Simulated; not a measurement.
**V_F in BaLiF3 (Pm-3m), charge 0**

How does the lattice of BaLiF3 (Pm-3m) respond to V_F at charge 0, and which states lie at the filling edge? The model is a cell of 80 host atoms with 1 F taken out.

Method: plane-wave PAW DFT, LDA; relaxation and single points of a defect supercell.

**1. The starting structure**

The cell holds 79 atoms: 16 Ba, 16 Li and 47 F. Its edges and angles: a = 10.997 Å, b = 10.997 Å, c = 10.997 Å, α = 60.0°, β = 60.0°, γ = 60.0°. It derives from BaLiF3 (space group Pm-3m). Nearest the centre at fractional (0.500, 0.250, 0.750): Li53 at 1.94 Å, Li14 at 1.94 Å, F57 at 2.75 Å, F59 at 2.75 Å, Ba52 at 2.75 Å, F56 at 2.75 Å, Ba70 at 2.75 Å, F58 at 2.75 Å.

As a file:

```xyz
79
Lattice="0.0000 7.7760 7.7760 7.7760 0.0000 7.7760 7.7760 7.7760 0.0000" Properties=species:S:1:pos:R:3 pbc="T T T"
Ba    0.0000    0.0000    0.0000
Ba    3.8880    3.8880    3.8880
Li    1.9440    1.9440    1.9440
Li    5.8320    5.8320    5.8320
F     3.8880    1.9440    1.9440
F     0.0000    1.9440    1.9440
F     1.9440    1.9440    0.0000
F     1.9440    1.9440    3.8880
F     1.9440    0.0000    1.9440
F     1.9440    3.8880    1.9440
Ba    3.8880    3.8880    0.0000
Ba    7.7760    7.7760    3.8880
Li    5.8320    5.8320    1.9440
Li    9.7200    9.7200    5.8320
F     7.7760    5.8320    1.9440
F     3.8880    5.8320    1.9440
F     5.8320    5.8320    0.0000
F     5.8320    5.8320    3.8880
F     5.8320    3.8880    1.9440
F     5.8320    7.7760    1.9440
Ba    3.8880    0.0000    3.8880
Ba    7.7760    3.8880    7.7760
Li    5.8320    1.9440    5.8320
Li    9.7200    5.8320    9.7200
F     7.7760    1.9440    5.8320
F     3.8880    1.9440    5.8320
F     5.8320    1.9440    3.8880
F     5.8320    1.9440    7.7760
F     5.8320    0.0000    5.8320
F     5.8320    3.8880    5.8320
Ba    7.7760    3.8880    3.8880
Ba   11.6640    7.7760    7.7760
Li    9.7200    5.8320    5.8320
Li   13.6080    9.7200    9.7200
F    11.6640    5.8320    5.8320
F     7.7760    5.8320    5.8320
F     9.7200    5.8320    3.8880
F     9.7200    5.8320    7.7760
F     9.7200    3.8880    5.8320
F     9.7200    7.7760    5.8320
Ba    0.0000    3.8880    3.8880
Ba    3.8880    7.7760    7.7760
Li    1.9440    5.8320    5.8320
Li    5.8320    9.7200    9.7200
F     3.8880    5.8320    5.8320
F     0.0000    5.8320    5.8320
F     1.9440    5.8320    3.8880
F     1.9440    5.8320    7.7760
F     1.9440    3.8880    5.8320
F     1.9440    7.7760    5.8320
Ba    3.8880    7.7760    3.8880
Ba    7.7760   11.6640    7.7760
Li    5.8320    9.7200    5.8320
Li    9.7200   13.6080    9.7200
F     3.8880    9.7200    5.8320
F     5.8320    9.7200    3.8880
F     5.8320    9.7200    7.7760
F     5.8320    7.7760    5.8320
F     5.8320   11.6640    5.8320
Ba    3.8880    3.8880    7.7760
Ba    7.7760    7.7760   11.6640
Li    5.8320    5.8320    9.7200
Li    9.7200    9.7200   13.6080
F     7.7760    5.8320    9.7200
F     3.8880    5.8320    9.7200
F     5.8320    5.8320    7.7760
F     5.8320    5.8320   11.6640
F     5.8320    3.8880    9.7200
F     5.8320    7.7760    9.7200
Ba    7.7760    7.7760    7.7760
Ba   11.6640   11.6640   11.6640
Li    9.7200    9.7200    9.7200
Li   13.6080   13.6080   13.6080
F    11.6640    9.7200    9.7200
F     7.7760    9.7200    9.7200
F     9.7200    9.7200    7.7760
F     9.7200    9.7200   11.6640
F     9.7200    7.7760    9.7200
F     9.7200   11.6640    9.7200
```

Screening for the image-charge correction: ε∞ = 2.74, ε0 = 12.77, computed on the host (DFPT, LDA).

The cell's shortest repeat is 11.0 Å.

The run is spin-polarised, with the moment locked to 1 μB.

**2. Relaxing the atoms, LDA**

The atoms start from small random displacements, which break the site symmetry. Forces are taken at one point at (¼, ¼, ¼). The electron count is odd, so at least one spin is unpaired; this run locks the moment at 1 μB.

q0_M1.relax/input.yaml reads:

```yaml
crystal:
  lattice:
    - [0.0, 3.88799161, 3.88799161]
    - [3.88799161, 0.0, 3.88799161]
    - [3.88799161, 3.88799161, 0.0]
  atoms:
    - { symbol: Ba, position: [0.0, 0.0, 0.0] }
    - { symbol: Ba, position: [0.5, 0.5, 0.5] }
    - { symbol: Li, position: [0.25, 0.25, 0.25] }
    - { symbol: Li, position: [0.75, 0.75, 0.75] }
    - { symbol: F, position: [0.0, 0.5, 0.5] }
    - { symbol: F, position: [0.5, 0.0, 0.0] }
    - { symbol: F, position: [0.0, 0.0, 0.5] }
    - { symbol: F, position: [0.5, 0.5, 0.0] }
    - { symbol: F, position: [0.0, 0.5, 0.0] }
    - { symbol: F, position: [0.5, 0.0, 0.5] }
  supercell: [2, 2, 2]
  defects: [{ vacancy: 54 }]
basis:
  ecutwfc: 420
  xc_grid: 2
hamiltonian:
  xc: lda
kpoints:
  mp_grid: { grid: [1, 1, 1], shift: [0.25, 0.25, 0.25] }
magnetization:
  spin_polarized: true
  initial_magnetization: 1
  spin_locking: { lock_magnetization: hard }
scf:
  occupations: { method: fixed }
  max_iter: 80
output:
  forces: true
  charged_corrections: { epsilon: 2.74, static_epsilon: 12.77 }
relax:
  f_tol: 0.01
  max_steps: 80
  random_displacement: { seed: 1657 }
checkpoint:
  write: "../q0_M1.relax.run"
  compress: false
  write_wavefunctions: true
  write_every: 100000
```

Started as:

```
> dft run input.yaml --threads 4 --pin off --max-ram 6594MiB --backend cpu --events-out ev --progress --plain --runs-dir out
```

Numbers of over 12 decimals in the logs are rounded to 6 here.

The log of the run:

```text
[... repeated set-up lines and file paths are left out, and long positions are rounded to six places ...]
Engine: dft, aarch64-unknown-linux-gnu
Pseudopotentials: kind: paw
Pseudopotential: Ba, paw, valence charge 10, recommended cutoff 420 eV (normal), Ba.paw
Pseudopotential: Li, paw, valence charge 3, recommended cutoff 420 eV (normal), Li.paw
Pseudopotential: F, paw, valence charge 7, recommended cutoff 420 eV (normal), F.paw
Functional definition: SPW92
  exchange = slater_x
  correlation = pw_c
Crystal: 79 atoms, lattice volume = 940.364 Å³
Basis set: ecut = 420 eV, 18421 PW (Γ), exchange–correlation on 150×150×150 points (8 copies of the dense FFT grid, shifted against one another)
Bands: 348, of which v1, the nominal top of the filled ones, is band 269 counted from 1 (268 counted from 0)
Symmetry: 1 space group operations
k-points: 1
Non-local potential: Ba, projectors of the file, l = 0: 3, l = 1: 2, l = 2: 2, l = 3: 2
Non-local potential: Li, projectors of the file, l = 0: 3, l = 1: 2, l = 2: 1
Non-local potential: F, projectors of the file, l = 0: 2, l = 1: 2, l = 2: 1
PAW form: soft (Blöchl's): semilocal exchange-correlation on the pseudo side does not see the compensation charge
PAW frozen core: Ba, regenerated for the run's functional, and the local potential with it (the file was generated under x = pbe(κ = 0.804, μ = 0.219515), c = pbe(β = 0.066725))
PAW frozen core: F, regenerated for the run's functional, and the local potential with it (the file was generated under x = pbe(κ = 0.804, μ = 0.219515), c = pbe(β = 0.066725))
PAW one-centre angular grid: Ba, 194 points (default); XC on 64 Gauss nodes
PAW one-centre angular grid: Li, 110 points (default); XC on 64 Gauss nodes
PAW one-centre angular grid: F, 110 points (default); XC on 64 Gauss nodes
Initial density: superposition of atomic densities (chi_scale 0.1, normalization cell, long waves kept (reshape's long-wave potential 0.30 eV rms))
Starting moments: Σ|m| = 1 μB on 79 of 79 sites
Initial wavefunctions: pseudopotential atomic-orbital guess
Functional: x = slater, c = lda
SCF iter   1: F=—  HF=-133206.758869 eV  |F-HF|=—  |Δ(HF+E_count)|=         —  Δρ=7.30e-2 (↑7.30e-2 ↓7.20e-2)  dr2=1.82e2  dr2_m=6.18e-2  M=1.000 μB ∫|m|=1.051 μB  β_m=0.30  ethr=3.10e-3  ⟨swp⟩=6.0  Hψ=2314  notcnv=0  defer=154
preconditioner: auto → Resta (q_TF=auto, 2.485 Å⁻¹)  ε∞=4.3  [insulator: Δε(μ)=1.239 eV  Ē_g=14.506 eV  n_scr=258 (ndim 8)  ℏωp=26.3 eV  f_vac=0.000  ε∞_Penn≈4.3]
spin=Collinear: Resta preconditioning applied to the charge; magnetization (m = ρ↑ − ρ↓) channel mixes plain (no charge-response kernel on spin).
SCF iter   2: F=—  HF=-133166.070588 eV  |F-HF|=—  |Δ(HF+E_count)|=    4.07e1  Δρ=2.30e-2 (↑2.30e-2 ↓2.23e-2)  dr2=3.03e1  dr2_m=3.80e-2  M=1.000 μB ∫|m|=1.040 μB  β_m=0.37  ethr=3.10e-3  ⟨swp⟩=3.5  Hψ=1213  notcnv=0  defer=154
SCF iter   3: F=—  HF=-133158.345068 eV  |F-HF|=—  |Δ(HF+E_count)|=    7.73e0  Δρ=1.07e-2 (↑1.06e-2 ↓1.07e-2)  dr2=6.96e0  dr2_m=1.19e-2  M=1.000 μB ∫|m|=1.029 μB  β_m=0.67  ethr=3.10e-3  ⟨swp⟩=4.0  Hψ=987  notcnv=0  defer=154
SCF iter   4: F=—  HF=-133155.594276 eV  |F-HF|=—  |Δ(HF+E_count)|=    2.75e0  Δρ=2.92e-3 (↑2.90e-3 ↓2.92e-3)  dr2=1.93e-1  dr2_m=2.51e-4  M=1.000 μB ∫|m|=1.022 μB  β_m=0.77  ethr=1.30e-3  ⟨swp⟩=5.0  Hψ=1243  notcnv=0  defer=155
SCF iter   5: F=—  HF=-133155.586813 eV  |F-HF|=—  |Δ(HF+E_count)|=   7.46e-3  Δρ=1.82e-3 (↑1.82e-3 ↓1.79e-3)  dr2=6.97e-2  dr2_m=3.02e-5  M=1.000 μB ∫|m|=1.016 μB  β_m=0.67  ethr=3.60e-5  ⟨swp⟩=3.5  Hψ=1109  notcnv=0  defer=155
SCF iter   6: F=—  HF=-133155.570828 eV  |F-HF|=—  |Δ(HF+E_count)|=   1.60e-2  Δρ=2.88e-4 (↑2.88e-4 ↓2.81e-4)  dr2=3.70e-3  dr2_m=6.84e-6  M=1.000 μB ∫|m|=1.014 μB  β_m=0.83  ethr=1.30e-5  ⟨swp⟩=4.5  Hψ=1030  notcnv=0  defer=155
SCF iter   7: F=—  HF=-133155.569836 eV  |F-HF|=—  |Δ(HF+E_count)|=   9.92e-4  Δρ=6.69e-5 (↑6.32e-5 ↓6.69e-5)  dr2=2.14e-4  dr2_m=1.19e-6  M=1.000 μB ∫|m|=1.014 μB  β_m=0.92  ethr=6.89e-7  ⟨swp⟩=3.0  Hψ=1089  notcnv=0  defer=155
SCF iter   8: F=—  HF=-133155.570988 eV  |F-HF|=—  |Δ(HF+E_count)|=   1.15e-3  Δρ=4.54e-5 (↑4.54e-5 ↓4.52e-5)  dr2=4.72e-5  dr2_m=1.21e-8  M=1.000 μB ∫|m|=1.014 μB  β_m=0.81  ethr=3.99e-8  ⟨swp⟩=2.5  Hψ=1129  notcnv=0  defer=155
SCF iter   9: F=—  HF=-133155.570977 eV  |F-HF|=—  |Δ(HF+E_count)|=   1.14e-5  Δρ=1.75e-5 (↑1.74e-5 ↓1.75e-5)  dr2=7.62e-6  dr2_m=3.28e-9  M=1.000 μB ∫|m|=1.014 μB  β_m=0.78  ethr=8.79e-9  ⟨swp⟩=2.0  Hψ=1011  notcnv=0  defer=155
SCF iter  10: F=-133155.570974 eV  HF=-133155.570975 eV  |F-HF|=4.25e-7  |Δ(HF+E_count)|=   1.70e-6  Δρ=4.68e-6 (↑4.67e-6 ↓4.68e-6)  dr2=6.36e-7  dr2_m=7.28e-10  M=1.000 μB ∫|m|=1.014 μB  ethr=4.66e-10  ⟨swp⟩=4.0  Hψ=2063  notcnv=0
SCF 1 converged in 10 iterations: F = -133155.570974 eV  dr2 = 6.36e-7
  greatest PAW one-centre occupation: 1.000 electrons in one spin orbital (limit 2), on the Li atom at site 32 (counted from 0), in its partial waves of l = 0
relax step   1: F+E_penalty+E_count = -133155.57097441 eV  Δ(F+E_penalty+E_count) = +0.000e0 eV  max|allowed force component| = 8.036e-1 eV/Å  Δτ_max = 0.0000 Å  (10 SCF iters, dr2 threshold 2.50e-6 eV, accepted)
[... the SCF cycles and remarks between the steps are left out from here to the last step ...]
relax step   2: F+E_penalty+E_count = -133155.76790130 eV  Δ(F+E_penalty+E_count) = -1.969e-1 eV  max|allowed force component| = 1.268e0 eV/Å  Δτ_max = 0.1953 Å  (8 SCF iters, dr2 threshold 4.04e-5 eV, accepted)
relax step   3: F+E_penalty+E_count = -133156.69321768 eV  Δ(F+E_penalty+E_count) = -9.253e-1 eV  max|allowed force component| = 2.720e-2 eV/Å  Δτ_max = 0.1486 Å  (6 SCF iters, dr2 threshold 1.00e-4 eV, accepted)
relax step   4: F+E_penalty+E_count = -133156.69323188 eV  Δ(F+E_penalty+E_count) = -1.420e-5 eV  max|allowed force component| = 2.730e-2 eV/Å  Δτ_max = 0.0000 Å  (4 SCF iters, accepted)
relax step   5: F+E_penalty+E_count = -133156.69435785 eV  Δ(F+E_penalty+E_count) = -1.126e-3 eV  max|allowed force component| = 1.722e-2 eV/Å  Δτ_max = 0.0135 Å  (6 SCF iters, accepted)
relax step   6: F+E_penalty+E_count = -133156.69478650 eV  Δ(F+E_penalty+E_count) = -4.286e-4 eV  max|allowed force component| = 1.559e-3 eV/Å  Δτ_max = 0.0078 Å  (5 SCF iters, dr2 threshold 1.18e-7 eV, accepted)
iter 1 solved again at ethr=1.04e-11 eV; its pass at ethr=3.10e-3 eV (dr2=5.60e-8 eV) is discarded
SCF iter   1: F=—  HF=-133156.694787 eV  |F-HF|=—  |Δ(HF+E_count)|=         —  Δρ=1.31e-6 (↑1.31e-6 ↓1.31e-6)  dr2=5.60e-8  dr2_m=3.14e-10  M=1.000 μB ∫|m|=1.016 μB  β_m=0.30  ethr=1.04e-11  ⟨swp⟩=1.5  Hψ=1614  notcnv=0  defer=144
SCF iter   2: F=-133156.694787 eV  HF=-133156.694787 eV  |F-HF|=6.05e-9  |Δ(HF+E_count)|=   1.83e-9  Δρ=9.45e-7 (↑9.41e-7 ↓9.45e-7)  dr2=3.22e-8  dr2_m=1.84e-10  M=1.000 μB ∫|m|=1.016 μB  ethr=1.04e-11  ⟨swp⟩=3.0  Hψ=1261  notcnv=0
SCF 7 converged in 2 iterations: F = -133156.694787 eV  dr2 = 3.22e-8
relax step   7: F+E_penalty+E_count = -133156.69478650 eV  Δ(F+E_penalty+E_count) = -5.733e-9 eV  max|allowed force component| = 1.553e-3 eV/Å  Δτ_max = 0.0000 Å  (2 SCF iters, accepted)
NSCF: frozen V_eff on 1 k-points
the band table was solved once a step of the walk had ended and its energy, with any forces and stress, was formed, with the checks that follow a solve (3068 applications of the Hamiltonian). They found nothing against the state; [...]
SCF converged after 2 iterations
Magnetization: 1.0000 μB (269.0000 up, 268.0000 down)
Absolute magnetization: 1.0194 μB (∫|ρ↑−ρ↓|, with the PAW one-centre terms)
Spin contamination: 0.0006 ħ² per cell (⟨S²⟩ above its minimum at these occupations)
Per-site moments (μB) at R_I (Å): [(0.000751721, 1.133303), (0.000960904, 1.132000), (0.000138802, 0.801398), [... 76 left out ...]
Free energy (F): -133156.694787 eV
Harris-Foulkes:  -133156.694787 eV  (|F-HF|=6.05e-9)
Internal energy: -133156.694787 eV  (E = F + TS)
E sigma→0 (E₀):  -133156.694787 eV
Fermi energy:    11.118144 (↑ 11.118144, ↓ 5.296884) eV
--- Per-component energies (eV) ---
  E_band       = -2075.861418
  E_kinetic    = 12800.501890
  E_local      = -29349.755622  (includes V_loc(G=0)·N_el)
  E_nonlocal   = 3998.059193
  E_hartree    = 10832.328157
  E_xc         = -6575.631229
  E_vxc        = -7231.264993  (∫ρ·V_xc dr)
  E_paw        = -90037.502604  (= ΣΔE_a)
  E_vpaw       = -3958.153881  (= ΣTr[D̂ρ^β])
  E_aug_tail   = 0.094856  (compensation charges beyond the density's cutoff)
  E_ewald      = -34834.632507
  E_core_change = 9.843080  (= ΣΔE_core)
  E_smearing   = -0.000000  (= −TS)
  E_closure    = 0.000000  (closes the sum)
  Σ components = -133156.694787   (vs F -133156.694787, Δ=0.00e0)
--- Forces (eV/Å), atoms counted from 1 ---
  atom   1  Ba    -0.00004380    -0.00007646    -0.00005042
  atom   2  Ba    -0.00078490     0.00008029     0.00023450
  [... 9 atoms left out ...]
  atom  12  Ba     0.00018052     0.00155321     0.00143777
  [... 1 atom left out ...]
  atom  14  Li    -0.00107233    -0.00005107     0.00005903
  [... 37 atoms left out ...]
  atom  52  Ba    -0.00020513    -0.00138696    -0.00138393
  atom  53  Li     0.00131561     0.00006379    -0.00028271
  [... 2 atoms left out ...]
  atom  56  F      0.00060835    -0.00028270    -0.00024119
  atom  57  F      0.00010914     0.00080915     0.00038223
  atom  58  F      0.00045612    -0.00042139    -0.00031055
  atom  59  F      0.00027392     0.00012278     0.00064629
  [... 10 atoms left out ...]
  atom  70  Ba     0.00018666     0.00043381    -0.00072172
  [... 5 atoms left out ...]
  atom  76  F     -0.00054591     0.00037664     0.00041343
  [... 3 atoms left out ...]
  max |Σ_I F_I| component: 1.27e-5 eV/Å
--- Band table (eV) ---
  k-point 0 ↑: bands = ["-34.2678", "-34.2676", "-34.1601", "-34.1592", [... 340 left out ...] "16.8094", "16.8951", "16.9053", "16.9271"]
  k-point 0 ↓: bands = ["-34.2435", "-34.2432", "-34.1599", "-34.1589", [... 340 left out ...] "16.8270", "16.9196", "16.9240", "16.9358"]
--- Relaxed structure (7 steps of the walk, 7 accepted, 0 SCFs on fresh bases) ---
  F+E_penalty+E_count = -133156.69478650 eV   max|allowed force component| = 1.553e-3 eV/Å
  atoms:
    - { symbol: Ba, position: [-0.000788, 0.000106, 0.000346] }
    - { symbol: Ba, position: [0.249118, 0.249791, 0.250838] }
    [... 9 atoms left out ...]
    - { symbol: Ba, position: [0.248266, 0.250083, 0.750366] }
    [... 1 atom left out ...]
    - { symbol: Li, position: [0.369267, 0.380060, 0.880346] }
    [... 37 atoms left out ...]
    - { symbol: Ba, position: [0.750152, 0.250083, 0.750372] }
    - { symbol: Li, position: [0.629163, 0.120107, 0.620384] }
    [... 2 atoms left out ...]
    - { symbol: F, position: [0.500040, 0.000983, 0.749405] }
    - { symbol: F, position: [0.748379, 0.249171, 0.501251] }
    - { symbol: F, position: [0.500035, 0.249124, 0.501278] }
    - { symbol: F, position: [0.748393, 0.000960, 0.749446] }
    [... 10 atoms left out ...]
    - { symbol: Ba, position: [0.499212, 0.501015, 0.499438] }
    [... 5 atoms left out ...]
    - { symbol: F, position: [0.498395, 0.499169, 0.751315] }
    [... 3 atoms left out ...]
```

It took 3.8 min on 4 threads of Arm Neoverse V1, shared host; peak memory 3.5 GiB; 15 min of CPU time.

Step by step:

```
step  energy less that of the first step (eV)  largest force component (eV/Å)
   1                                   0.0000                          0.8036
   2                                  -0.1969                          1.2679
   3                                  -1.1222                          0.0272
   4                                  -1.1223                          0.0273
   5                                  -1.1234                          0.0172
   6                                  -1.1238                          0.0016
   7                                  -1.1238                          0.0016
```

The atoms that moved most (Å, from the sites as typed, ahead of the random displacement, the mean shift of all atoms taken out):

```
atom      dx      dy      dz  length
Li53  -0.077   0.000   0.000   0.077
Li14   0.077   0.000   0.000   0.077
 F55  -0.016   0.000   0.000   0.016
 F26   0.016   0.000   0.000   0.016
  F8   0.001  -0.001   0.014   0.014
 F40   0.000   0.014  -0.001   0.014
 F57   0.000   0.000  -0.014   0.014
 F59   0.000  -0.014   0.000   0.014
```

The largest force component ends at 0.0016 eV/Å, within the tolerance of 0.01 eV/Å. The energy fell by 1.12 eV, counted from the randomly displaced start.

Neighbours of the ideal centre at the end:

| atom | distance (Å) |
| --- | --- |
| Li53 | 2.018 |
| Li14 | 2.025 |
| F57 | 2.733 |
| F59 | 2.735 |
| F76 | 2.739 |
| F58 | 2.740 |
| F49 | 2.740 |
| F56 | 2.741 |
| F40 | 2.745 |
| F8 | 2.746 |
| Ba52 | 2.753 |
| Ba70 | 2.758 |
| Ba41 | 2.761 |
| Ba12 | 2.766 |

(Continued in part 2 of 2.)

[Logs are printed without paths, hosts, clocks, repeated set-up lines and the standing remarks that a program may print on its own settings, such as how far it seeks lower states.]

[Hosts, paths, dates, database ids (printed as entryN), source tags and the programs' standing remarks are cut or masked in the printed files.]

[A defect's name tells the site on which it was built; relaxed atoms can leave that site.]

[For some hosts the program warned that the k-mesh of the response run may be too coarse for force constants and the static dielectric constant; such warnings are not shown here.]
